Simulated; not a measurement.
# The AlP/GaP superlattice along [001]: levels across the interface, part 2 of 2

Aim: core levels and layer-resolved states across the AlP/GaP superlattice along [001].

DFT, LDA, plane-wave PAW, default files, scalar-relativistic.

So far: The structure; Layer-resolved bands, DOS and potential.

## (2) Layer-resolved bands, DOS and potential (continued)

Maxima picked by a test of local sharpness, so broad peaks and shoulders can be missing; peaks within 0.45 eV of a curve's cut are left out. Valence peaks, by row:

```csv
photon energy (eV),binding energy (eV),height (% of the maximum within 13 eV),main shell,its share (%)
21.2,9.954,19.17,P 3s,39.72
21.2,5.354,43.92,P 3p,76.97
21.2,3.454,62.82,P 3p,76.37
21.2,2.154,99.1,P 3p,80.95
21.2,1.554,100,P 3p,83.48
40.8,14.5,230.5,Ga 3d,97.58
40.8,9.954,100,P 3s,77.48
40.8,5.354,63.11,P 3p,38.84
40.8,3.454,59.21,P 3p,58.74
40.8,2.204,84.24,P 3p,68.55
40.8,1.604,81.34,P 3p,74.14
100,14.5,703.9,Ga 3d,99.62
100,10,54.72,P 3s,55.98
100,6.154,31.66,P 3p,54.11
100,5.354,42.2,P 3p,59.62
100,2.154,72.15,P 3p,82.72
100,1.554,72.54,P 3p,85.63
1487,14.5,556.8,Ga 3d,99.1
1487,9.954,100,P 3s,72.89
1487,6.254,46.52,Ga 4s,53.49
1487,5.404,45.58,Al 3s,27.25
1487,3.504,36.79,P 3p,38.23
1487,2.204,45.6,P 3p,51.5
1487,1.604,42.06,P 3p,58.31
8048,14.5,50.1,Ga 3d,88.92
8048,9.954,100,P 3s,80.36
8048,6.254,67.11,Ga 4s,81.56
8048,3.554,24.53,Ga 4s,35.18
8048,3.104,24.43,Ga 4s,35.88
```

The planar mean, electrostatic potential oscillates, so the rows of the table below give means over windows of 1 Å about each position, cut where the curve ends. Its maxima inside the range that stand out by 2 % of the span (Å: eV): 2.7: -1.45, 5.4: -1.45, 8.1: -1.45, 10.3: -2.35, 13.9: -2.38, 15.7: -2.38, 19.3: -2.35. Its minima: 1.3: -5.98, 4.0: -5.98, 6.7: -5.98, 9.4: -5.94, 12.1: -5.93, 14.8: -5.93, 17.5: -5.93, 20.2: -5.94.

From the valence-band maximum. Planar mean, electrostatic potential against z; means over each step:

```csv
z (Å),"planar mean, electrostatic potential (eV)"
0,-1.72
1,-4.45
2,-3.05
3,-1.97
4,-5.05
5,-2.09
6,-2.82
7,-4.64
8,-1.71
9,-4.04
10,-3.64
11,-2.47
12,-4.96
13,-2.78
14,-3.02
15,-4.76
16,-2.43
17,-4.09
18,-3.71
19,-2.45
20,-4.94
21,-2.51
```

The intensity has structure finer than the step of the table below, so its rows give means over 1 eV, whole bins alone (the curve runs from -16.4 to 1.47 eV). Peaks (eV: height): Al K-beta -10.0: 53.2, -2.2: 100.0; Al K-beta, E along x -10.0: 53.5, -2.2: 99.9; Al K-beta, E along y -10.0: 53.5, -2.2: 99.9; Al K-beta, E along z -10.0: 52.6, -2.2: 100; Al L2,3 -10.3: 29.9, -5.3: 99.9.

Shapes are the site's partial DOS without matrix elements, which overweights lines from ligand s bands. Intensity against emission energy less the core level's binding energy, zero at the valence-band maximum; means over each step; 7 of 15 lines; values in % of the unpolarised maximum:

```csv
emission energy less the core level's binding energy (eV),Al K-beta,"Al K-beta, E along x","Al K-beta, E along y","Al K-beta, E along z","Al L2,3",P K-beta,"P K-beta, E along x"
-15,1.78,1.79,1.79,1.77,0.837,1.17,1.18
-14,2.73,2.73,2.73,2.73,1.40,1.30,1.31
-13,5.04,5.00,5.00,5.13,3.25,1.17,1.17
-12,12.9,12.8,12.8,13.0,11.9,1.72,1.73
-11,32.6,32.9,32.9,32.1,25.6,2.82,2.84
-10,50.1,50.4,50.4,49.5,25.4,3.34,3.35
-9,26.2,26.3,26.3,26.1,8.14,3.10,3.12
-8,9.41,9.50,9.50,9.23,3.60,4.70,4.78
-7,8.64,9.09,9.09,7.75,6.58,13.5,13.8
-6,18.3,18.6,18.6,17.5,43.0,31.7,31.8
-5,26.8,26.0,26.0,28.3,75.4,37.6,37.9
-4,43.8,43.9,43.9,43.7,27.2,46.0,46.2
-3,80.9,81.2,81.2,80.3,22.6,75.7,76.1
-2,95.3,95.4,95.4,95.1,15.3,97.8,97.9
-1,55.2,55.5,55.5,54.8,5.61,77.4,76.6
0,12.9,13.0,13.0,12.6,1.14,25.2,24.5
```

Window up to 3.7 eV. Shell moments, by row:

```csv
element,shell,occupied states an atom,centre of occupied part (eV),rms width of occupied part (eV),centre up to the window's top (eV),rms width up to the window's top (eV)
Al,3s,0.853,-6.359,2.958,-3.448,5
Al,3p,1.774,-4.982,3.61,-2.605,4.698
P,3s,1.323,-9.42,2.458,-7.366,5.093
P,3p,3.81,-3.033,2.09,-2.419,2.692
Ga,4s,1.091,-7.115,2.837,-4.18,5.129
Ga,4p,1.923,-4.835,3.657,-2.961,4.591
Ga,3d,9.983,-14.43,0.8354,-14.42,0.928
```

Shapes are the site's partial DOS without matrix elements, which overweights lines from ligand s bands. Emission peaks, by row:

```csv
line,energy (eV),height (%)
Al K-beta,-10,53.23
Al K-beta,-5.154,27.29
Al K-beta,-2.204,100
"Al K-beta, E along x",-10,53.52
"Al K-beta, E along x",-5.154,26.34
"Al K-beta, E along x",-2.204,99.93
"Al K-beta, E along y",-10,53.52
"Al K-beta, E along y",-5.154,26.34
"Al K-beta, E along y",-2.204,99.93
"Al K-beta, E along z",-10,52.65
"Al K-beta, E along z",-5.204,29.2
"Al K-beta, E along z",-2.204,100.1
"Al L2,3",-10.35,29.96
"Al L2,3",-5.304,100
"Al L2,3",-3.404,23.9
P K-beta,-5.304,39.55
P K-beta,-1.804,100
"P K-beta, E along x",-5.304,39.94
"P K-beta, E along x",-1.854,100.1
"P K-beta, E along y",-5.304,39.94
"P K-beta, E along y",-1.854,100.1
"P K-beta, E along z",-5.304,38.79
"P K-beta, E along z",-1.804,99.81
"P L2,3",-14.5,5.316
"P L2,3",-9.904,100
"P L2,3",-5.104,12.5
Ga K-beta valence,-10.05,43.62
Ga K-beta valence,-2.304,100
"Ga K-beta valence, E along x",-10.05,44.07
"Ga K-beta valence, E along x",-2.304,100.4
"Ga K-beta valence, E along y",-10.05,44.07
"Ga K-beta valence, E along y",-2.304,100.4
"Ga K-beta valence, E along z",-10.05,42.74
"Ga K-beta valence, E along z",-2.304,99.16
Ga L3-N1,-10.6,40.68
Ga L3-N1,-6.204,100
```

Recipe: projected DOS times atomic cross section and asymmetry factor (linear light, 0° from the polarisation), occupied states only, Fermi edge at 20 K, a Lorentzian width of 0.05 eV growing by 0.08 eV per eV of binding energy, and a resolution of 0.15 eV. Curves are cut 10 eV under the photon energy, above any shell that the free atom's threshold puts out of reach, or at the lower edge of the window: 11.2 eV at 21.2 eV, 16.5 eV at 40.8 eV, 16.5 eV at 100 eV, 16.5 eV at 1486.7 eV and 16.5 eV at 8047.8 eV. Matrix elements of the solid and inelastic losses aren't modelled, nor non-dipole terms, which matter above 3 keV.

Share of each shell in the spectrum's area (%), by photon energy:

```csv
shell,21.2 eV,40.8 eV,100 eV,1486.7 eV,8047.8 eV
Al 3s,3.4,5.1,0.9,2.1,5.7
Al 3p,0.8,4.7,1.2,0.3,0.1
P 3s,4.8,22.0,5.2,14.1,43.7
P 3p,73.3,21.5,13.2,6.0,2.6
Ga 4s,0.2,2.8,0.8,4.5,28.0
Ga 4p,17.4,1.7,0.2,2.5,3.8
Ga 3d,0.0,42.2,78.4,70.5,16.0
```

Cross sections used, in Mb an electron:

```csv
shell,21.2 eV,40.8 eV,100 eV,1486.7 eV,8047.8 eV
Al 3s,0.15,0.15,0.053,3.5e-4,4.3e-6
Al 3p,0.070,0.10,0.040,4.0e-5,1.0e-7
P 3s,0.075,0.21,0.097,7.5e-4,1.1e-5
P 3p,0.40,0.15,0.10,1.6e-4,4.8e-7
Ga 4s,0.0091,0.067,0.038,5.8e-4,1.6e-5
Ga 4p,0.35,0.035,0.0097,2.1e-4,1.9e-6
Ga 3d,-,0.40,0.81,0.0015,2.2e-6
```

Regions along c: AlP middle from 2.7 to 6.7 Å, GaP middle from 13.5 to 17.4 Å.

States with weight above 0.08 nearest the zero at M of the zone, within the window kept, -6.8 to 3.9 eV (levels that the program groups as degenerate share a row):

```csv
E (eV),"weight, total","weight, AlP middle","weight, GaP middle"
-2.50,1.00,0.26,0.18
-2.50,1.00,0.19,0.11
-2.49,2.00,0.41,0.31
1.31,1.00,0.21,0.07
1.35,1.00,0.34,0.13
1.94,2.00,0.32,0.39
2.47,1.00,0.16,0.06
2.55,1.00,0.07,0.07
2.57,1.00,0.31,0.37
2.64,1.00,0.12,0.28
```

States with weight above 0.08 nearest the zero at Γ of the zone, within the window kept, -6.8 to 3.9 eV (levels that the program groups as degenerate share a row):

```csv
E (eV),"weight, total","weight, AlP middle","weight, GaP middle"
-1.65,2.00,0.47,0.47
-1.41,1.00,0.35,0.17
-1.39,1.00,0.08,0.14
-0.74,2.00,0.76,0.30
-0.68,2.00,0.13,0.24
-0.04,2.00,0.15,0.60
0.00,1.00,0.12,0.24
1.21,1.00,0.37,0.02
1.48,1.00,0.06,0.23
1.58,1.00,0.02,0.40
```

The largest force component on a free atom is 0.001 eV/Å, so the atoms are at rest for these settings too.

## (3) An end member: AlP

System of this step: AlP. The structure is tetragonal, space group I-4m2 (No. 119). The conventional cell has a = 3.854 Å, b = 3.854 Å, c = 5.413 Å, α = 90.00°, β = 90.00°, γ = 90.00°. Nearest to Al lie 4 P at 2.35 Å. P has 4 Al at 2.35 Å nearest. Farther neighbours are not listed.

The pure end member fixes one end of the scale.

Input file input.yaml:

```yaml
crystal:
  lattice:
    - [3.8540855109, 0.0, 0.0]
    - [0.0, 3.8540855109, 0.0]
    - [0.0, 0.0, 5.4125647477]
  atoms:
    - { symbol: Al, position: [0.0, 0.0, 0.0] }
    - { symbol: P, position: [0.5, 0.0, 0.25] }
    - { symbol: Al, position: [0.5, 0.5, 0.5] }
    - { symbol: P, position: [0.0, 0.5, 0.75] }
kpoints:
  mp_grid: { grid: [8, 8, 6] }
scf:
  occupations: { method: fermi_dirac, width: 0.02 }
  n_extra_bands: 8
hamiltonian:
  xc: lda
  pseudopotentials: { kind: paw }
output:
  forces: true
  stress: true
  write_potential: true
  volumetric_format: []
  dos:
    projected: true
    de: 0.05
    e_range: [-30, 12]
    nscf_kmesh: { grid: [12, 12, 8] }
```

On the command line:

```sh
$ dft run input.yaml --threads 2 --pin off --max-ram 8192MiB --backend cpu --events-out ev --progress --plain --runs-dir out
```

Numbers of over 12 decimals in the logs are rounded to 6 here.

The log of the run:

```text
[...]
Crystal: 4 atoms, lattice volume = 80.398 Å³
Basis set: ecut = 420 eV, 1539 PW (Γ)
Bands: 16, of which v1, the nominal top of the filled ones, is band 8 counted from 1 (7 counted from 0)
Symmetry: 16 space group operations
[...]
k-points: 60 of 384 (time reversal used)
[...]
SCF iter   1: F=—  HF=-2480.088794 eV  |F-HF|=—  |Δ(HF+E_count)|=         —  Δρ=4.34e-3  dr2=1.54e-2  ethr=1.77e-3  ⟨swp⟩=7.9  Hψ=7303  notcnv=0  defer=3
[...]
SCF iter   6: F=-2480.083658 eV  HF=-2480.083658 eV  |F-HF|=1.46e-11  |Δ(HF+E_count)|=  8.23e-10  Δρ=1.28e-7  dr2=2.33e-11  ethr=2.35e-11  ⟨swp⟩=11.1  Hψ=7030  notcnv=0
SCF 1 converged in 6 iterations: F = -2480.083658 eV  dr2 = 2.33e-11
[...]
NSCF: frozen V_eff on 140 k-points
SCF converged after 6 iterations
Free energy (F): -2480.083658 eV
[...]
Internal energy: -2480.083658 eV  (E = F + TS)
E sigma→0 (E₀):  -2480.083658 eV
Fermi energy:    5.695737 eV
[...]
--- Stress (GPa, compression-positive) ---
       -0.338441       0.000000      -0.000000
        0.000000      -0.338441       0.000000
       -0.000000       0.000000       0.083814
  P = ⅓ Tr σ = -0.1977 GPa (-1.977 kbar)
--- Band table (eV; the first three rows and the last of 60) ---
  k-point 0: bands = [... 4 lower, 2.8109, 4.9723, 4.9723, 5.0050, 6.3829, 7.2698, 8.1931, 9.4704, ... 4 higher]
  k-point 1: bands = [... 4 lower, 2.9084, 4.4118, 4.7318, 4.7318, 6.5624, 7.4496, 8.8137, 9.1527, ... 4 higher]
  k-point 2: bands = [... 4 lower, 3.1943, 3.2776, 4.2017, 4.2017, 7.0437, 8.0194, 8.4560, 9.5990, ... 4 higher]
  k-point 59: bands = [... 4 lower, 1.7268, 1.7268, 2.0938, 2.0938, 9.2487, 9.2487, 10.9314, 10.9314, ... 4 higher]
```

Wall time 9 s (2 threads of Intel Xeon at 2.80GHz (Skylake/Cascade Lake), shared host); peak memory 0.4 GiB; 17 s of CPU time.

Numbers from this step:

| Quantity | Value |
| --- | --- |
| free energy | -2480.0837 eV |
| Fermi energy | 5.696 eV |
| symmetry operations | 16 |
| pressure | -0.1977 GPa |
| gap on the k-mesh | 1.378 eV |
| share of occupied states in no projected shell | 0.0073 of the occupied states in the window |

From the valence-band maximum. Planar mean, electrostatic potential against z:

```csv
z (Å),"planar mean, electrostatic potential (eV)"
0.00,-1.14
0.14,-1.19
0.27,-1.35
0.41,-1.55
0.54,-1.82
0.68,-2.29
0.81,-3.03
0.95,-3.96
1.08,-4.85
1.22,-5.46
1.49,-5.46
1.62,-4.85
1.76,-3.96
1.89,-3.03
2.03,-2.29
2.17,-1.82
2.30,-1.55
2.44,-1.35
2.57,-1.19
2.71,-1.14
2.84,-1.19
2.98,-1.35
3.11,-1.55
3.25,-1.82
3.38,-2.29
3.52,-3.03
3.65,-3.96
3.79,-4.85
4.06,-5.67
4.19,-5.46
4.33,-4.85
4.47,-3.96
4.60,-3.03
4.74,-2.29
4.87,-1.82
5.01,-1.55
5.14,-1.35
5.28,-1.19
```

Recipe: projected DOS times atomic cross section and asymmetry factor (unpolarised light, 54.7° from the beam), occupied states only, Fermi edge at 77 K, a Lorentzian width of 0.2 eV growing by 0.08 eV per eV of binding energy, and a resolution of 0.45 eV. Curves are cut 10 eV under the photon energy, above any shell that the free atom's threshold puts out of reach, or at the lower edge of the window: 11.2 eV at 21.2 eV, 13.1 eV at 60 eV, 13.1 eV at 900 eV, 13.1 eV at 1486.7 eV and 13.1 eV at 8047.8 eV. Matrix elements of the solid and inelastic losses aren't modelled, nor non-dipole terms, which matter above 3 keV.

How the area divides among the shells (%):

```csv
shell,21.2 eV,60 eV,900 eV,1486.7 eV,8047.8 eV
Al 3s,6.5,7.9,12.9,14.8,18.3
Al 3p,6.4,13.0,4.8,3.5,0.9
P 3s,5.0,20.4,41.4,49.7,71.0
P 3p,82.1,58.7,40.9,31.9,9.7
```

Cross sections used, in Mb an electron:

```csv
shell,21.2 eV,60 eV,900 eV,1486.7 eV,8047.8 eV
Al 3s,0.15,0.11,0.0011,3.5e-4,4.3e-6
Al 3p,0.070,0.084,1.9e-4,4.0e-5,1.0e-7
P 3s,0.075,0.18,0.0022,7.5e-4,1.1e-5
P 3p,0.40,0.17,7.2e-4,1.6e-4,4.8e-7
```

## (4) An end member: GaP

System of this step: GaP. Symmetry: I-4m2, No. 119, tetragonal system. The conventional cell has a = 3.854 Å, b = 3.854 Å, c = 5.334 Å, α = 90.00°, β = 90.00°, γ = 90.00°. Ga has 4 P at 2.34 Å nearest. Nearest to P lie 4 Ga at 2.34 Å. Farther neighbours are not listed.

The pure end member fixes one end of the scale.

input.yaml, the sections that differ from step 3:

```yaml
crystal:
  lattice:
    - [3.8540855109, 0.0, 0.0]
    - [0.0, 3.8540855109, 0.0]
    - [0.0, 0.0, 5.3343449296]
  atoms:
    - { symbol: Ga, position: [0.0, 0.0, 0.0] }
    - { symbol: P, position: [0.5, 0.0, 0.25] }
    - { symbol: Ga, position: [0.5, 0.5, 0.5] }
    - { symbol: P, position: [0.0, 0.5, 0.75] }
# kpoints, scf, hamiltonian, output: as in step 3
```

The log of the run:

```text
[...]
Crystal: 4 atoms, lattice volume = 79.236 Å³
Basis set: ecut = 420 eV, 1521 PW (Γ)
Bands: 26, of which v1, the nominal top of the filled ones, is band 18 counted from 1 (17 counted from 0)
Symmetry: 16 space group operations
[...]
k-points: 60 of 384 (time reversal used)
[...]
SCF iter   1: F=—  HF=-8867.539584 eV  |F-HF|=—  |Δ(HF+E_count)|=         —  Δρ=6.48e-3  dr2=3.32e-2  ethr=1.77e-3  ⟨swp⟩=7.3  Hψ=8131  notcnv=0
[...]
SCF iter   7: F=-8867.526546 eV  HF=-8867.526546 eV  |F-HF|=7.21e-9  |Δ(HF+E_count)|=   8.66e-8  Δρ=3.67e-6  dr2=7.11e-9  ethr=2.78e-10  ⟨swp⟩=14.3  Hψ=11216  notcnv=0
SCF 1 converged in 7 iterations: F = -8867.526546 eV  dr2 = 7.11e-9
[...]
SCF converged after 7 iterations
Free energy (F): -8867.526546 eV
[...]
Internal energy: -8867.526546 eV  (E = F + TS)
E sigma→0 (E₀):  -8867.526546 eV
Fermi energy:    7.786565 eV
[...]
--- Stress (GPa, compression-positive) ---
       -1.527578       0.000000       0.000000
        0.000000      -1.527578       0.000000
        0.000000       0.000000       0.060812
  P = ⅓ Tr σ = -0.9981 GPa (-9.981 kbar)
--- Band table (eV; the first three rows and the last of 60) ---
  k-point 0: bands = [... 14 lower, 4.2308, 7.0748, 7.0748, 7.1944, 8.4706, 8.6355, 8.8991, 10.8679, ... 4 higher]
  k-point 1: bands = [... 14 lower, 4.3538, 6.2883, 6.7241, 6.7241, 8.3927, 9.0495, 9.7241, 10.5420, ... 4 higher]
  k-point 2: bands = [... 14 lower, 4.7147, 4.8823, 6.0053, 6.0053, 8.5660, 9.6736, 9.8446, 10.8939, ... 4 higher]
  k-point 59: bands = [... 14 lower, 3.3917, 3.3917, 3.5307, 3.5307, 11.8468, 11.8468, 12.1279, 12.1279, ... 4 higher]
```

Wall time 13 s (2 threads); peak memory 0.43 GiB.

This step gave:

```yaml
free_energy: -8867.5265 eV
fermi_energy: 7.787 eV
pressure: -0.9981 GPa
gap_on_the_k_mesh: 1.198 eV
share_of_occupied_states_in_no_projected_shell: 0.0026 of the occupied states in the window
```

Simulated valence spectra by photon energy, shown to 13 eV, since a deeper line would dwarf them at some energies; the 100 % can be that line's tail at the edge; this run's widths, added to any smearing of the DOS itself: Gaussian 0.3 eV, Lorentzian 0.05 eV plus 0.05 an eV of depth. Table of intensity by binding energy, zero at the valence-band maximum; values in % of the maximum within 13 eV:

```csv
binding energy (eV),21.2 eV,100 eV,1486.7 eV,8047.8 eV
-1.0,0.902,1.69,1.88,0.638
-0.5,1.35,1.95,2.19,0.777
0.0,4.12,3.18,3.51,1.25
0.5,25.6,11.9,13.0,4.71
1.0,55.0,22.8,26.4,10.8
1.5,90.7,35.2,43.1,19.0
2.0,94.9,36.0,47.4,23.7
2.5,99.1,36.7,50.9,27.4
3.0,86.8,32.5,48.3,29.4
3.5,70.6,27.3,42.8,28.3
4.0,55.6,22.5,36.1,24.9
4.5,19.9,12.1,22.0,20.0
5.0,16.9,12.3,24.5,25.3
5.5,20.5,14.9,31.7,35.4
6.0,29.2,19.9,45.3,55.3
6.5,46.5,29.4,71.9,96.4
7.0,20.7,16.7,36.6,46.4
7.5,4.95,9.13,14.1,11.6
8.0,2.78,9.09,12.4,7.44
8.5,2.58,10.5,14.5,8.02
9.0,3.91,13.6,21.3,13.1
9.5,11.6,23.8,49.6,38.2
10.0,22.8,38.3,91.2,77.9
10.5,21.9,41.6,95.3,83.2
11.0,13.7,40.1,80.3,65.9
11.5,-,42.2,70.3,50.2
12.0,-,50.2,68.9,38.5
12.5,-,67.4,76.2,26.8
```

Maxima picked by a test of local sharpness, so broad peaks and shoulders can be missing; peaks within 0.45 eV of a curve's cut are left out. Valence peaks, by row:

```csv
photon energy (eV),binding energy (eV),height (% of the maximum within 13 eV),main shell,its share (%)
21.2,10.16,23.48,Ga 4p,62.9
21.2,6.557,47.58,P 3p,79.19
21.2,2.407,100,P 3p,70.51
100,14.76,1901,Ga 3d,99.86
100,10.51,41.6,Ga 3d,61
100,6.557,30,P 3p,53.16
100,2.357,37.26,P 3p,80.33
1487,14.76,1794,Ga 3d,99.57
1487,10.36,96.69,P 3s,55.42
1487,6.557,73.84,Ga 4s,57.22
1487,2.407,51.06,P 3p,47.18
8048,14.76,193.2,Ga 3d,96.09
8048,10.36,84.49,P 3s,63.82
8048,6.607,100,Ga 4s,85.57
8048,3.107,29.7,Ga 4s,39.1
```

From the valence-band maximum. Planar mean, electrostatic potential against z:

```csv
z (Å),"planar mean, electrostatic potential (eV)"
0.00,-2.70
0.15,-2.68
0.30,-2.66
0.59,-2.85
0.74,-3.41
0.89,-4.26
1.04,-5.21
1.19,-5.94
1.48,-5.94
1.63,-5.21
1.78,-4.26
1.93,-3.41
2.07,-2.85
2.37,-2.66
2.52,-2.68
2.67,-2.70
2.82,-2.68
3.11,-2.64
3.26,-2.85
3.41,-3.41
3.56,-4.26
3.70,-5.21
4.00,-6.20
4.15,-5.94
4.30,-5.21
4.45,-4.26
4.59,-3.41
4.89,-2.64
5.04,-2.66
5.19,-2.68
```

Recipe: projected DOS times atomic cross section and asymmetry factor (unpolarised light, 54.7° from the beam), occupied states only, Fermi edge at 300 K, a Lorentzian width of 0.05 eV growing by 0.05 eV per eV of binding energy, and a resolution of 0.3 eV. Curves are cut 10 eV under the photon energy, above any shell that the free atom's threshold puts out of reach, or at the lower edge of the window: 11.2 eV at 21.2 eV, 16.4 eV at 100 eV, 16.4 eV at 1486.7 eV and 16.4 eV at 8047.8 eV. Matrix elements of the solid and inelastic losses aren't modelled, nor non-dipole terms, which matter above 3 keV.

How the area divides among the shells (%):

```csv
shell,21.2 eV,100 eV,1486.7 eV,8047.8 eV
Ga 4s,0.4,0.5,3.7,30.5
Ga 4p,29.7,0.2,2.4,6.4
Ga 3d,0.0,93.5,84.9,36.6
P 3s,3.6,1.5,5.7,23.6
P 3p,66.3,4.3,3.4,3.0
```

## (5) Summary of results

```yaml
valence_top_of_gap_above_that_of_alp: +0.57 eV (mean potential over one period in the middle of each side, tied to the strained bulks)
gaps_of_the_strained_bulks: AlP 1.38 eV, GaP 1.20 eV
```

What this shows: The valence top of GaP above that of AlP comes to +0.57 eV. Step by step: the mean potential in the middle of the AlP side and of the GaP side, each less its bulk's mean potential counted from that bulk's valence top, puts the two valence tops at -0.31 and +0.26 eV on the superlattice's scale. A full set of core levels wasn't obtained in this session. At 21.2 eV the valence spectrum has its highest listed peaks within 10.8 eV at 1.6 eV (P 3p), 2.2 eV (P 3p), 3.5 eV (P 3p) and 5.4 eV (P 3p). At 1486.7 eV the valence spectrum has its highest listed peaks within 13 eV at 1.6 eV (P 3p), 2.2 eV (P 3p), 5.4 eV (mixed, Al 3s leading), 6.3 eV (Ga 4s) and 10.0 eV (P 3s), and the deeper Ga 3d line at 14.5 eV is higher still (without the spin–orbit splitting that a measurement shows). The shell named is the one with most of the intensity, cross sections included, not always the one with most states there. In the main run, from 1486.7 eV towards hard X-rays the P 3s share grows by 30 points, as its cross section falls more slowly with photon energy than those of the shells it gains on. Semilocal functionals put filled localised shells such as Ga 3d too near the top of the filled states. The offset carries the semilocal error of both valence tops and lacks spin–orbit coupling, and each side is only a few planes thick. Semilocal gaps are too small as a rule.

[Logs are printed without paths, hosts, clocks, repeated set-up lines and the standing remarks that a program may print on its own settings, such as how far it seeks lower states.]

[Hosts, paths, dates, database ids (printed as entryN), source tags and the programs' standing remarks are cut or masked in the printed files.]

[Maps of the electrostatic potential energy from the program leave out the sawtooth potential of an applied field or a dipole correction, so their vacuum need not be flat; work functions include it.]
